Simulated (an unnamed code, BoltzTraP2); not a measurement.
## LiC: deformation potentials from strained cells

Wanted: volume and shear deformation potentials of LiC, with elastic constants from the same runs.

Calculated with the unnamed code; DFT PBEsol, scalar-relativistic, plane waves, PAW.

This is a report of a sequence of runs, with most program output left out.

**1. Starting point**

The structure is orthorhombic, space group Immm (No. 71). The conventional cell has a = 3.652 Å, b = 4.831 Å, c = 5.434 Å, α = 90.00°, β = 90.00°, γ = 90.00°. Nearest to Li lie 6 C at 2.21 to 2.40 Å. Nearest to C lie 1 C at 1.23 Å and 6 Li at 2.21 to 2.40 Å. Farther neighbours are not listed.

**2. The cell as tabulated**

The cell keeps its given size, so that the results do not carry the functional's error in volume. The ions relax in it.

File input.yaml:

```yaml
crystal:
  lattice:
    - [-1.826, 2.4156, 2.7172]
    - [1.826, -2.4156, 2.7172]
    - [1.826, 2.4156, -2.7172]
  atoms:
    - { symbol: Li, position: [0.736, 0.236, 0.5] }
    - { symbol: Li, position: [0.264, 0.764, 0.5] }
    - { symbol: C, position: [0.1269, 0.0, 0.1269] }
    - { symbol: C, position: [0.8731, 0.0, 0.8731] }
kpoints:
  mp_grid: { grid: [8, 8, 8] }
hamiltonian:
  xc: pbesol
scf:
  occupations: { method: gaussian, width: 0.02 }
output:
  forces: true
  stress: true
  eigenvalues: true
  populations: true
relax:
  adjacent_minimum: "off"
  f_tol: 0.001
  max_steps: 60
```

Started as:

```sh
$ dft run input.yaml --threads 2 --pin off --max-ram 5120MiB --backend cpu --events-out ev --progress --plain --runs-dir out
```

Wall time 6.6 s (2 threads of Arm Neoverse V2, shared host); peak memory 0.35 GiB.

The steps of the relaxation:

```
step  energy less that of the first step (eV)  largest force component (eV/Å)
   1                                   0.0000                          2.7403
   2                                  -0.0423                          0.3487
   3                                  -0.0431                          0.0235
   4                                  -0.0431                          0.0007
   5                                  -0.0431                          0.0007
```

The run keeps the 8 symmetry operations that it works with, so distortions that break them were not tested.

The atoms that moved most (Å):

```
atom     dx      dy      dz  length
  C4  0.000  -0.016   0.000   0.016
  C3  0.000   0.016   0.000   0.016
 Li1  0.000   0.000   0.012   0.012
 Li2  0.000   0.000  -0.012   0.012
```

Final coordinates:

```cif
data_structure
_symmetry_space_group_name_H-M 'P 1'
_symmetry_Int_Tables_number 1
_cell_length_a 4.0685
_cell_length_b 4.0685
_cell_length_c 4.0685
_cell_angle_alpha 126.665
_cell_angle_beta 107.155
_cell_angle_gamma 96.195
_cell_volume 47.94
loop_
_atom_site_label
_atom_site_type_symbol
_atom_site_fract_x
_atom_site_fract_y
_atom_site_fract_z
_atom_site_occupancy
Li1 Li 0.73828 0.23828 0.50000 1
Li2 Li 0.26172 0.76172 0.50000 1
C3 C 0.13022 0.00000 0.13022 1
C4 C 0.86978 0.00000 0.86978 1
```

Numbers from this step:

- free energy: -899.1020 eV
- pressure: -1.850 GPa
- energy per atom: -224.7755 eV
- volume per atom: 11.99 Å³
- VBM k: 0.25, 0.25, 0.25
- CBM k: 0, 0, 0
- gap on the ground-state mesh: 3.239 eV
- direct gap on the ground-state mesh: 3.554 eV

The relaxation ends 11 meV an atom lower, with a largest force component of 7.3e-4 eV/Å.

**3. Curvature at the band edges**

The curvature is taken from levels at small steps around each extremum, in 13 directions and at two step lengths.

File input.yaml:

```yaml
crystal:
  lattice:
    - [-1.826, 2.4156, 2.7172]
    - [1.826, -2.4156, 2.7172]
    - [1.826, 2.4156, -2.7172]
  atoms:
    - { symbol: Li, position: [0.7382793381, 0.2382793381, 0.5] }
    - { symbol: Li, position: [0.2617206619, 0.7617206619, 0.5] }
    - { symbol: C, position: [0.1302225076, 0.0, 0.1302225076] }
    - { symbol: C, position: [0.8697774924, 0.0, 0.8697774924] }
kpoints:
  mp_grid: { grid: [8, 8, 8] }
hamiltonian:
  xc: pbesol
scf:
  occupations: { method: gaussian, width: 0.01 }
  n_extra_bands: 10
output:
  eigenvalues: true
  eigenstates:
    kpoints:
      - [0.0, 0.0, 0.0]
      - [-0.002324935, 0.002324935, 0.002324935]
      - [0.003075637, -0.003075637, 0.003075637]
      - [0.003459646, 0.003459646, -0.003459646]
      - [0.000530827, -0.000530827, 0.003818782]
      - [-0.003818782, 0.003818782, -0.000530827]
      - [0.000802362, 0.004090317, -0.000802362]
      - [-0.004090317, -0.000802362, 0.004090317]
      [... 257 more points cut here ...]
checkpoint:
  read: start.run
  write: ck
  compress: false
  write_wavefunctions: false
  write_every: 100000
```

Wall time 4.2 s (2 threads); peak memory 0.34 GiB.

This step gave:

```yaml
free_energy: -899.1021 eV
gap: 3.239 eV
least_direct_gap_at_the_extrema: 3.554 eV
```

Principal masses from central differences at 0.008 and 0.03 1/Å; none where several bands meet, where no mass tensor could be fitted or where the gap at the point is too small for a parabola. Band extrema:

```
      band              point      k1       k2      k3  valleys in the zone  degeneracy  E - E_VBM (eV)  direct gap there (eV)  m1 (m_e)  m2 (m_e)  m3 (m_e)  DOS mass of one valley (m_e)  conductivity mass (m_e)  non-parabolicity (1/eV)
conduction                  Γ       0        0       0                    1           1           3.239                  3.554     0.459     0.494      1.31                         0.667                    0.604                        -
conduction                  T       0        0    -0.5                    2           1           3.354                  3.554     0.628     0.886     0.909                         0.797                    0.785                        -
conduction                  R       0     -0.5       0                    2           1           3.479                  4.342     0.458      1.27      1.66                         0.986                    0.838                        -
   valence                  W    0.25     0.25    0.25                    2           1               0                  3.996     0.864      3.73      4.74                          2.48                     1.83                        -
   valence  (0.16,-0.16,0.37)  0.1613  -0.1613  0.3658                    4           1         -0.0661                  4.859     0.874      3.67      4.62                          2.46                     1.84                        -
```

The refined gap is 3.239 eV, within a few meV of the value on the ground-state mesh.

**4. Strained cell: uniform, +0.5 %**

Uniform scaling of the cell gives the volume potentials and the stiffness against it.

The cell differs from the one that the last finished run ended in (a 4.068 → 4.089 Å, b 4.068 → 4.089 Å, c 4.068 → 4.089 Å).

File input.yaml:

```yaml
crystal:
  lattice:
    - [-1.83513, 2.427678, 2.730786]
    - [1.83513, -2.427678, 2.730786]
    - [1.83513, 2.427678, -2.730786]
  atoms:
    - { symbol: Li, position: [0.7382793381, 0.2382793381, 0.5] }
    - { symbol: Li, position: [0.2617206619, 0.7617206619, 0.5] }
    - { symbol: C, position: [0.1302225076, 0.0, 0.1302225076] }
    - { symbol: C, position: [0.8697774924, 0.0, 0.8697774924] }
kpoints:
  mp_grid: { grid: [6, 6, 6] }
hamiltonian:
  xc: pbesol
scf:
  occupations: { method: gaussian, width: 0.01 }
  n_extra_bands: 7
output:
  forces: true
  stress: true
  eigenvalues: true
  eigenstates:
    kpoints:
      - [0.0, 0.0, 0.0]
      - [0.5, 0.5, 0.0]
      - [0.0, 0.0, 0.5]
      - [0.5, 0.0, 0.5]
      - [0.0, 0.5, 0.0]
      - [0.25, 0.25, 0.25]
  write_potential: true
  volumetric_format: npy
relax:
  adjacent_minimum: "off"
  f_tol: 0.002
  max_steps: 30
```

Elapsed: 3.3 s, on 2 threads; peak memory 0.32 GiB; 6.2 s of CPU time.

The steps of the relaxation:

```
step  energy less that of the first step (eV)  largest force component (eV/Å)
   1                                   0.0000                          0.4277
   2                                  -0.0012                          0.0682
   3                                  -0.0012                          0.0008
   4                                  -0.0012                          0.0008
```

The run keeps the 8 symmetry operations that it works with, so distortions that break them were not tested.

From the run's Fermi level; bands 1 to 7 are filled. Levels at the listed points:

```
  k1    k2    k3  band 5 (eV)  band 6 (eV)  band 7 (eV)  band 8 (eV)  band 9 (eV)  band 10 (eV)
   0     0     0       -3.469        -2.05       -1.928        1.653         4.79         5.762
 0.5   0.5     0       -3.578       -3.061       -1.807        1.756        3.765         8.379
   0     0   0.5       -3.578       -3.061       -1.807        1.756        3.765         8.379
 0.5     0   0.5       -4.332       -2.512       -2.461        1.893        5.584         6.329
   0   0.5     0       -4.332       -2.512       -2.461        1.893        5.584         6.329
0.25  0.25  0.25       -3.756       -3.379       -1.614        2.387        4.133         7.662
```

The pressure is -2.40 GPa.

The energy fell by 0.001 eV; the atoms end within 0.005 Å of the sites as typed.

**5. Strained cell: uniform, -0.5 %**

The same strain reversed: the difference of the two runs gives the linear term.

The cell differs from the one that the last finished run ended in (a 4.089 → 4.048 Å, b 4.089 → 4.048 Å, c 4.089 → 4.048 Å).

Changes to input.yaml since step 4:

```diff
@@ -2,5 +2,5 @@
   lattice:
-    - [-1.83513, 2.427678, 2.730786]
-    - [1.83513, -2.427678, 2.730786]
-    - [1.83513, 2.427678, -2.730786]
+    - [-1.81687, 2.403522, 2.703614]
+    - [1.81687, -2.403522, 2.703614]
+    - [1.81687, 2.403522, -2.703614]
   atoms:
```

It took 3.4 s on 2 threads; peak memory 0.32 GiB; 6.5 s of CPU time.

Step by step:

```
step  energy less that of the first step (eV)  largest force component (eV/Å)
   1                                   0.0000                          0.4440
   2                                  -0.0012                          0.0663
   3                                  -0.0012                          0.0013
   4                                  -0.0012                          0.0013
```

The run keeps the 8 symmetry operations that it works with, so distortions that break them were not tested.

From the run's Fermi level; bands 1 to 7 are filled. Levels at the listed points:

```
  k1    k2    k3  band 5 (eV)  band 6 (eV)  band 7 (eV)  band 8 (eV)  band 9 (eV)  band 10 (eV)
   0     0     0       -3.488       -2.022         -1.9        1.626        4.833          5.92
 0.5   0.5     0       -3.605       -3.083       -1.792        1.754        3.806         8.548
   0     0   0.5       -3.605       -3.083       -1.792        1.754        3.806         8.548
 0.5     0   0.5       -4.314       -2.507       -2.464        1.866        5.652         6.483
   0   0.5     0       -4.314       -2.507       -2.464        1.866        5.652         6.483
0.25  0.25  0.25       -3.792       -3.422       -1.585        2.407        4.183         7.822
```

The pressure is -1.26 GPa.

The energy fell by 0.001 eV; the atoms end within 0.005 Å of the sites as typed.

**6. Strained cell: along x, +0.5 %**

A stretch along x gives the potentials and stresses for that axis.

Changes to input.yaml since step 5:

```diff
@@ -2,5 +2,5 @@
   lattice:
-    - [-1.81687, 2.403522, 2.703614]
-    - [1.81687, -2.403522, 2.703614]
-    - [1.81687, 2.403522, -2.703614]
+    - [-1.83513, 2.4156, 2.7172]
+    - [1.83513, -2.4156, 2.7172]
+    - [1.83513, 2.4156, -2.7172]
   atoms:
```

It took 2 s on 2 threads; peak memory 0.32 GiB.

Hardly anything moved in the relaxation; the energy changed by under 0.2 meV an atom.

From the run's Fermi level; bands 1 to 7 are filled. Levels at the listed points:

```
  k1    k2    k3  band 5 (eV)  band 6 (eV)  band 7 (eV)  band 8 (eV)  band 9 (eV)  band 10 (eV)
   0     0     0       -3.482       -2.042       -1.939        1.652        4.776         5.765
 0.5   0.5     0       -3.586       -3.073       -1.811        1.753        3.771          8.45
   0     0   0.5       -3.586       -3.073       -1.811        1.753        3.771          8.45
 0.5     0   0.5       -4.336       -2.509        -2.48         1.88         5.61         6.382
   0   0.5     0       -4.336       -2.509        -2.48         1.88         5.61         6.382
0.25  0.25  0.25       -3.768       -3.401       -1.613        2.396        4.144         7.729
```

**7. Strained cell: along x, -0.5 %**

Changes to input.yaml since step 6:

```diff
@@ -2,5 +2,5 @@
   lattice:
-    - [-1.83513, 2.4156, 2.7172]
-    - [1.83513, -2.4156, 2.7172]
-    - [1.83513, 2.4156, -2.7172]
+    - [-1.81687, 2.4156, 2.7172]
+    - [1.81687, -2.4156, 2.7172]
+    - [1.81687, 2.4156, -2.7172]
   atoms:
```

It took 2 s on 2 threads; peak memory 0.32 GiB.

Hardly anything moved in the relaxation; the energy changed by under 0.2 meV an atom.

From the run's Fermi level; bands 1 to 7 are filled. Levels at the listed points:

```
  k1    k2    k3  band 5 (eV)  band 6 (eV)  band 7 (eV)  band 8 (eV)  band 9 (eV)  band 10 (eV)
   0     0     0       -3.474        -2.03       -1.889        1.627        4.847         5.917
 0.5   0.5     0       -3.597       -3.071       -1.788        1.757        3.799         8.475
   0     0   0.5       -3.597       -3.071       -1.788        1.757        3.799         8.475
 0.5     0   0.5       -4.309        -2.51       -2.446        1.879        5.626         6.428
   0   0.5     0       -4.309        -2.51       -2.446        1.879        5.626         6.428
0.25  0.25  0.25        -3.78         -3.4       -1.586        2.398        4.171         7.754
```

**8. Strained cell: along y, +0.5 %**

A stretch along y gives the potentials and stresses for that axis.

The cell differs from the one that the last finished run ended in (a 4.064 → 4.076 Å, b 4.064 → 4.076 Å, c 4.064 → 4.076 Å, γ 96.1 → 96.4°).

Changes to input.yaml since step 7:

```diff
@@ -2,5 +2,5 @@
   lattice:
-    - [-1.81687, 2.4156, 2.7172]
-    - [1.81687, -2.4156, 2.7172]
-    - [1.81687, 2.4156, -2.7172]
+    - [-1.826, 2.427678, 2.7172]
+    - [1.826, -2.427678, 2.7172]
+    - [1.826, 2.427678, -2.7172]
   atoms:
```

It took 3.4 s on 2 threads; peak memory 0.32 GiB; 6.5 s of CPU time.

From the run's Fermi level; bands 1 to 7 are filled. Levels at the listed points:

```
  k1    k2    k3  band 5 (eV)  band 6 (eV)  band 7 (eV)  band 8 (eV)  band 9 (eV)  band 10 (eV)
   0     0     0       -3.467       -2.031       -1.907        1.645         4.81         5.861
 0.5   0.5     0       -3.582       -3.057       -1.804        1.769        3.791         8.405
   0     0   0.5       -3.582       -3.057       -1.804        1.769        3.791         8.405
 0.5     0   0.5       -4.323       -2.505       -2.444        1.878        5.619         6.385
   0   0.5     0       -4.323       -2.505       -2.444        1.878        5.619         6.385
0.25  0.25  0.25       -3.768       -3.385       -1.606        2.406        4.161         7.752
```

The relaxation ends 0.3 meV an atom lower, with a largest force component of 9.1e-4 eV/Å.

**9. Strained cell: along y, -0.5 %**

The cell differs from the one that the last finished run ended in (a 4.076 → 4.061 Å, b 4.076 → 4.061 Å, c 4.076 → 4.061 Å, α 126.8 → 126.6°, β 106.9 → 107.4°, γ 96.4 → 96.0°).

Changes to input.yaml since step 8:

```diff
@@ -2,5 +2,5 @@
   lattice:
-    - [-1.826, 2.427678, 2.7172]
-    - [1.826, -2.427678, 2.7172]
-    - [1.826, 2.427678, -2.7172]
+    - [-1.826, 2.403522, 2.7172]
+    - [1.826, -2.403522, 2.7172]
+    - [1.826, 2.403522, -2.7172]
   atoms:
```

Wall time 3.4 s (2 threads); peak memory 0.32 GiB; 6.5 s of CPU time.

From the run's Fermi level; bands 1 to 7 are filled. Levels at the listed points:

```
  k1    k2    k3  band 5 (eV)  band 6 (eV)  band 7 (eV)  band 8 (eV)  band 9 (eV)  band 10 (eV)
   0     0     0        -3.49       -2.041       -1.922        1.633        4.812         5.819
 0.5   0.5     0       -3.601       -3.087       -1.795         1.74        3.779          8.52
   0     0   0.5       -3.601       -3.087       -1.795         1.74        3.779          8.52
 0.5     0   0.5       -4.322       -2.515       -2.482        1.881        5.617         6.426
   0   0.5     0       -4.322       -2.515       -2.482        1.881        5.617         6.426
0.25  0.25  0.25       -3.781       -3.417       -1.593        2.387        4.154          7.73
```

The relaxation ends 0.3 meV an atom lower, with a largest force component of 0.0013 eV/Å.

**10. Strained cell: along z, +0.5 %**

A stretch along z gives the potentials and stresses for that axis.

The cell differs from the one that the last finished run ended in (a 4.061 → 4.078 Å, b 4.061 → 4.078 Å, c 4.061 → 4.078 Å, α 126.6 → 126.8°).

Changes to input.yaml since step 9:

```diff
@@ -2,5 +2,5 @@
   lattice:
-    - [-1.826, 2.403522, 2.7172]
-    - [1.826, -2.403522, 2.7172]
-    - [1.826, 2.403522, -2.7172]
+    - [-1.826, 2.4156, 2.730786]
+    - [1.826, -2.4156, 2.730786]
+    - [1.826, 2.4156, -2.730786]
   atoms:
```

The job ended after 2.8 s (2 threads; peak memory 0.32 GiB).

From the run's Fermi level; bands 1 to 7 are filled. Levels at the listed points:

```
  k1    k2    k3  band 5 (eV)  band 6 (eV)  band 7 (eV)  band 8 (eV)  band 9 (eV)  band 10 (eV)
   0     0     0       -3.476       -2.049       -1.911        1.634        4.826         5.816
 0.5   0.5     0       -3.592       -3.075       -1.791        1.743        3.772         8.448
   0     0   0.5       -3.592       -3.075       -1.791        1.743        3.772         8.448
 0.5     0   0.5       -4.318       -2.518       -2.463        1.895        5.591         6.371
   0   0.5     0       -4.318       -2.518       -2.463        1.895        5.591         6.371
0.25  0.25  0.25       -3.768       -3.394       -1.595        2.378        4.143         7.663
```

**11. Strained cell: along z, -0.5 %**

The opposite sign, so that central differences cancel the even orders.

The cell differs from the one that the last finished run ended in (a 4.078 → 4.059 Å, b 4.078 → 4.059 Å, c 4.078 → 4.059 Å, α 126.8 → 126.5°, β 107.3 → 107.0°, γ 95.9 → 96.5°).

Changes to input.yaml since step 10:

```diff
@@ -2,5 +2,5 @@
   lattice:
-    - [-1.826, 2.4156, 2.730786]
-    - [1.826, -2.4156, 2.730786]
-    - [1.826, 2.4156, -2.730786]
+    - [-1.826, 2.4156, 2.703614]
+    - [1.826, -2.4156, 2.703614]
+    - [1.826, 2.4156, -2.703614]
   atoms:
```

Elapsed: 2.8 s, on 2 threads; peak memory 0.32 GiB; 5.3 s of CPU time.

[end of part 1 of 2]

[Launcher and loader lines and one remark on files are left out of these logs.]

[Logs are printed without paths, hosts, clocks, repeated set-up lines and the standing remarks that a program may print on its own settings, such as how far it seeks lower states.]

[Hosts, paths, dates, database ids (printed as entryN), source tags and the programs' standing remarks are cut or masked in the printed files.]
